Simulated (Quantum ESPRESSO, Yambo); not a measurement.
# A GW chain in Yambo: NaYS2 (R-3m), part 3 of 3

How does a plane-wave GW calculation on NaYS2 (R-3m) run from the first input to the gap?

Quantum ESPRESSO 7.5 and Yambo 5.3.0; LDA and many-body steps on it, plane waves. Known limits of the many-body steps: not at the basis limit; no spin-orbit coupling.

So far. Step 3 (Bands along the symmetry lines): The gap is 2.103 eV, as in the run before at this level. Step 4 (Empty states on the mesh, 4×4×4 mesh, 391 bands): On this mesh the gap is 2.103 eV.

## 6. Screening and self-energy, 4×4×4 mesh, 169 bands, screening to 136.1 eV

Now the one-shot GW correction: screening in the RPA, then the self-energy of the levels asked for.

This step: G0W0 on LDA, plane waves, norm-conserving pseudopotentials.

Contents of gw2.in:

```
HF_and_locXC
gw0
dyson
ppa
em1d
rim_cut
RandQpts= 1000000
RandGvec= 1 RL
EXXRLvcs= 76 Ry
VXCRLvcs= 304 Ry
Chimod= "HARTREE"
% BndsRnXp
 1 | 169 |
%
NGsBlkXp= 10 Ry
% LongDrXp
 1 | 1 | 1 |
%
% GbndRnge
 1 | 169 |
%
DysSolver= "n"
ExtendOut
PPAPntXp= 27.21138 eV
% QPkrange
 1 | 1 | 15 | 18 |
 7 | 7 | 15 | 18 |
%
```

Command:

```console
$ OMP_NUM_THREADS=1 mpirun -n 4 yambo -F gw2.in -J gw2 -C gw2 > gw2.log
```

The program printed:

```text
 Yambo, version 5.3.0

 [02] CORE Variables Setup
 =========================

  [... cell, symmetries and grids as in the set-up ...]

  [02.05] Energies & Occupations
  ==============================

  [X] === General ===
  [X] Electronic Temperature                        :  0.000000  0.000000 [eV K]
  [X] Bosonic    Temperature                        :  0.000000  0.000000 [eV K]
  [X] Finite Temperature mode                       : no
  [X] El. density                                   :  0.35574E+24 [cm-3]
  [X] Fermi Level                                   :  5.498658 [eV]

  [X] === Gaps and Widths ===
  [X] Conduction Band Min                           :  2.103043 [eV]
  [X] Valence Band Max                              :  0.000000 [eV]
  [X] Filled Bands                                  :  16
  [X] Empty Bands                                   :    17   391
  [X] Direct Gap                                    :  2.926303 [eV]
  [X] Direct Gap localized at k                     :   7
  [X] Indirect Gap                                  :  2.103043 [eV]
  [X] Indirect Gap between kpts                     :   1   7
  [X] Last valence band width                       :  1.088757 [eV]
  [X] 1st conduction band width                     :  1.632824 [eV]

 [03] Transferred momenta grid and indexing
 ==========================================

 IBZ Q-points                                      :  13
 BZ  Q-points                                      :   64

 K/Q-points units:
 rlu = crystal or reduced units; cc = cartesian coordinates; iku = interal k-units

 Q [ 1]         [rlu]:  0.000000  0.000000  0.000000
 Q [ 2]         [rlu]: -0.73332E-16 -0.73332E-16  0.25000
 Q [ 3]         [rlu]:  0.63513E-16  0.63513E-16 -0.50000
 Q [ 4]         [rlu]:  0.99201E-17  0.25000      0.25000
 Q [ 5]         [rlu]:  0.33560E-16  0.25000      0.50000
 Q [ 6]         [rlu]:  0.79771E-16  0.25000     -0.25000
 Q [ 7]         [rlu]:  0.35212E-16 -0.50000     -0.50000
 Q [ 8]         [rlu]:  0.250000  0.250000  0.250000
 Q [ 9]         [rlu]:  0.250000  0.250000  0.500000
 Q [10]         [rlu]:  0.250000  0.250000 -0.250000
 Q [11]         [rlu]:  0.250000  0.500000  0.500000
 Q [12]         [rlu]:  0.250000  0.500000  0.750000
 Q [13]         [rlu]: -0.500000 -0.500000 -0.500000

 [04] Coloumb potential Random Integration (RIM)
 ===============================================

  [04.01] RIM initialization
  ==========================

  * Diagonal components only detected *

  8 x (sBL volume)        :  0.051078 [a.u.]
  sBZ random points       :  1000000
  Points outside the sBZ  :   7998650
  RL volume               :  0.408623 [a.u.]
  Integrated volume       :  0.408692 [a.u.]

  [04.02] RIM integrals
  =====================

  Gamma point sphere radius             :  0.067302 [a.u.]
  Points outside the sphere             :   800696
  [Int_sBZ(q=0) 1/q^2]*(Vol_sBZ)^(-1/3) =:  7.424118
                                 should be <:  7.795600

  Summary of Coulomb integrals for non-metallic bands |Q|[au] RIM/Bare

  Q [1] 0.100000E-4 0.952347 * Q [8] 0.125519 0.775811
  Q [2] 0.245940 1.122747 * Q [13] 0.251038 0.932356
  Q [4] 0.256394 1.097684 * Q [9] 0.294525 1.039534
  Q [11] 0.320156 1.021307 * Q [6] 0.419771 1.041101
  Q [5] 0.438135 1.032970 * Q [10] 0.486512 1.029723
  Q [12] 0.489109 1.017239 * Q [3] 0.491879 1.027907
  Q [7] 0.512789 1.022438

 [WARNING] [Xp] User bands 1-169 break level degeneracy

 [05] Dipoles
 ============

  [05.01] Setup: observables and procedures
  =========================================

  [WARNING] [x,Vnl] slows the Dipoles computation. To neglect it rename the ns.kb_pp file

 [06] Dynamic Dielectric Matrix (PPA)
 ====================================

 [WR./gw2//ndb.pp]---------------------------------------------------------------
  Brillouin Zone Q/K grids (IBZ/BZ)                :   13   64   13   64
  RL vectors                                       :   8569 [WF]
  Coulomb cutoff potential                         : none
  Electronic Temperature                           :  0.000000 [K]
  Bosonic    Temperature                           :  0.000000 [K]
  PPA    diel. fun.  energies                      : Slater exchange(X)+Perdew & Wang(C)
  wavefunctions                                    : Slater exchange(X)+Perdew & Wang(C)
  Global Gauge                                     : length
  X matrix size                                    :   349
  X band range                                     :    1  169
  X e/h energy range                               : -1.000000 -1.000000 [eV]
  X Time ordering                                  : R
  X Hxc Kernel                                     : HARTREE
  X Drude frequency                                :  0.000000  0.000000
  X poles                                          :  100.0000 [o/o]
  RL vectors in the sum                            :   8569
  [r,Vnl] included                                 : yes
  Field direction                                  :  0.577350E-5  0.577350E-5  0.577350E-5
  BZ energy Double Grid                            : no
  BZ energy DbGd points                            : 0
  BZ Q point size factor                           : -1.000000
  X Optical Averaged directions                    : none

 [07] Local Exchange-Correlation + Non-Local Fock
 ================================================

 [VXC] Plane waves :   54279
 [EXS] Plane waves :   6821

 QP @ state[ 1 ] K range:  1  1
 QP @ state[ 1 ] b range:  15  18
 QP @ state[ 2 ] K range:   7   7
 QP @ state[ 2 ] b range:  15  18

 [xc] Functional : Slater exchange(X)+Perdew & Wang(C)
 [xc] LIBXC used to calculate xc functional
  PP Number of Atomic Species                      :  3
  NLCC RL compoments                               :   54279
  PP Number of Atomic Species                      :  3
  NLCC RL compoments                               :   54279

 [xc] E_xc :  -16.22414 [Ha]
      E_xc :  -32.44828 [Ry]

  Local XC kind (lXC) : Slater exchange(X)+Perdew & Wang(C)
  Non-Local XC kind (nlXC) : Hartree-Fock

  Corrections @ K [1] :  [eV]
 <15|nlXC|15> = -16.04910 -0.32091E-17 <15|lXC|15> = -13.09662 -0.37763E-15
 <16|nlXC|16> = -16.04920  0.19552E-16 <16|lXC|16> = -13.09662 -0.37763E-15
 <17|nlXC|17> = -6.518684 -0.58785E-18 <17|lXC|17> = -12.19443  0.18882E-15
 <18|nlXC|18> = -6.518391  0.24194E-17 <18|lXC|18> = -12.19443  0.94408E-16

  Corrections @ K [7] :  [eV]
 <15|nlXC|15> = -15.75959  0.82894E-17 <15|lXC|15> = -12.50452  0.94405E-16
 <16|nlXC|16> = -15.96193  0.10440E-16 <16|lXC|16> = -12.66574  0.18882E-15
 <17|nlXC|17> = -6.095018 -0.39296E-18 <17|lXC|17> = -10.77364  0.47204E-16
 <18|nlXC|18> = -6.390948 -0.11321E-18 <18|lXC|18> = -12.36021  0.18882E-15

 [08] Dyson equation: Newton solver
 ==================================

  [08.01] G0W0 (W PPA)
  ====================

  [  GW  ] Bands range     :    1  169
  [GW/PPA] G damping       :  0.100000 [eV]

  QP @ state[ 1 ] K range:  1  1
  QP @ state[ 1 ] b range:  15  18
  QP @ state[ 2 ] K range:   7   7
  QP @ state[ 2 ] b range:  15  18

   Sc/G bands                                       :    1  169
   Sc/G damping                                     :  0.100000 ev
   Sc bands terminator                              : no
   Sx RL components                                 :   6821

   QP @ state[ 1 ] K range                          :  1  1
   QP @ state[ 1 ] b range                          :  15  18
   QP @ state[ 2 ] K range                          :   7   7
   QP @ state[ 2 ] b range                          :  15  18
   GF energies kind                                 : Slater exchange(X)+Perdew & Wang(C)
   GF WF`s kind                                     : Slater exchange(X)+Perdew & Wang(C)
   Xs energies kind                                 : Slater exchange(X)+Perdew & Wang(C)
   Xs WF`s kind                                     : Slater exchange(X)+Perdew & Wang(C)

 [11] Game Over & Game summary
```

Numbers from this step:

```
G0W0 gap on the points computed              : 3.825 eV
starting gap on the mesh                     : 2.103 eV
k of the valence top                         : 0, 0, 0
k of the conduction bottom                   : 0, -0.5, -0.5
least direct G0W0 gap on the computed points : 4.703 eV
Z at the valence top                         : 0.7822
Z at the conduction bottom                   : 0.8151
```

The gap on the mesh goes from 2.10 eV to 3.82 eV, a correction of +1.72 eV.

Limits: finite bands, cutoff and mesh; no spin-orbit coupling. v1 is the top filled band, c1 the lowest empty one. The levels before and after the correction (eV, zero at the valence-band top of each column):

```
           conduction bottom  valence top
Kohn-Sham               2.10         0.00
     G0W0               3.82         0.00
```

```
                      level  energy (eV)
Kohn-Sham           Γ v2-v1        0.000
Kohn-Sham           Γ c1-c2        3.353
Kohn-Sham  (0 -0.5 -0.5) v2       -0.872
Kohn-Sham  (0 -0.5 -0.5) v1       -0.823
Kohn-Sham  (0 -0.5 -0.5) c1        2.103
Kohn-Sham  (0 -0.5 -0.5) c2        5.068
     G0W0           Γ v2-v1        0.000
     G0W0           Γ c1-c2        5.350
     G0W0  (0 -0.5 -0.5) v2       -0.912
     G0W0  (0 -0.5 -0.5) v1       -0.878
     G0W0  (0 -0.5 -0.5) c1        3.825
     G0W0  (0 -0.5 -0.5) c2        7.089
```

## 7. Where the time went

Times are wall times on the hardware named with each run, good to a factor of about two.

```
                          step    time  memory (GiB)
                  ground state    63 s          0.48
bands along the symmetry lines    36 s          0.36
      empty states on the mesh   4 min           1.2
```

## 8. Outcome

| Quantity | Value |
| --- | --- |
| LDA gap | 2.10 eV, indirect |
| G0W0 gap on the mesh | 3.82 eV |
| GW settings | 4×4×4 mesh, 169 bands, screening to 136.1 eV, Godby-Needs plasmon pole |
| known limits | not at the basis limit; no spin-orbit coupling |

**Reading.** G0W0 moves the gap on the mesh from 2.10 eV to 3.82 eV (+1.72 eV), with Z of 0.78 and 0.82 at the edges. Only 2 of the mesh's irreducible points were corrected, so a valley elsewhere could overtake. The dearest step here is «screening and self-energy». Bands and cutoff are finite, so the gap is not at the basis limit. The miss can reach some tenths of an eV and take either sign; the mesh is an error of its own. In the G0W0 run levels were corrected at 2 k points alone, so a gap called «on the mesh» is the least over those, and an edge elsewhere would be missed. The many-body steps are scalar-relativistic: spin-orbit coupling is not in them.

[Paths, hosts, dates, memory and timing lines, banners, echoed tables and standing remarks are left out of the program output.]

[Logs are printed without paths, hosts, clocks, repeated set-up lines and the standing remarks that a program may print on its own settings, such as how far it seeks lower states.]

[Runs of the session that timed out or met a known fault of the program may be left out.]

[Hosts, paths, dates, database ids (printed as entryN), source tags and the programs' standing remarks are cut or masked in the printed files.]
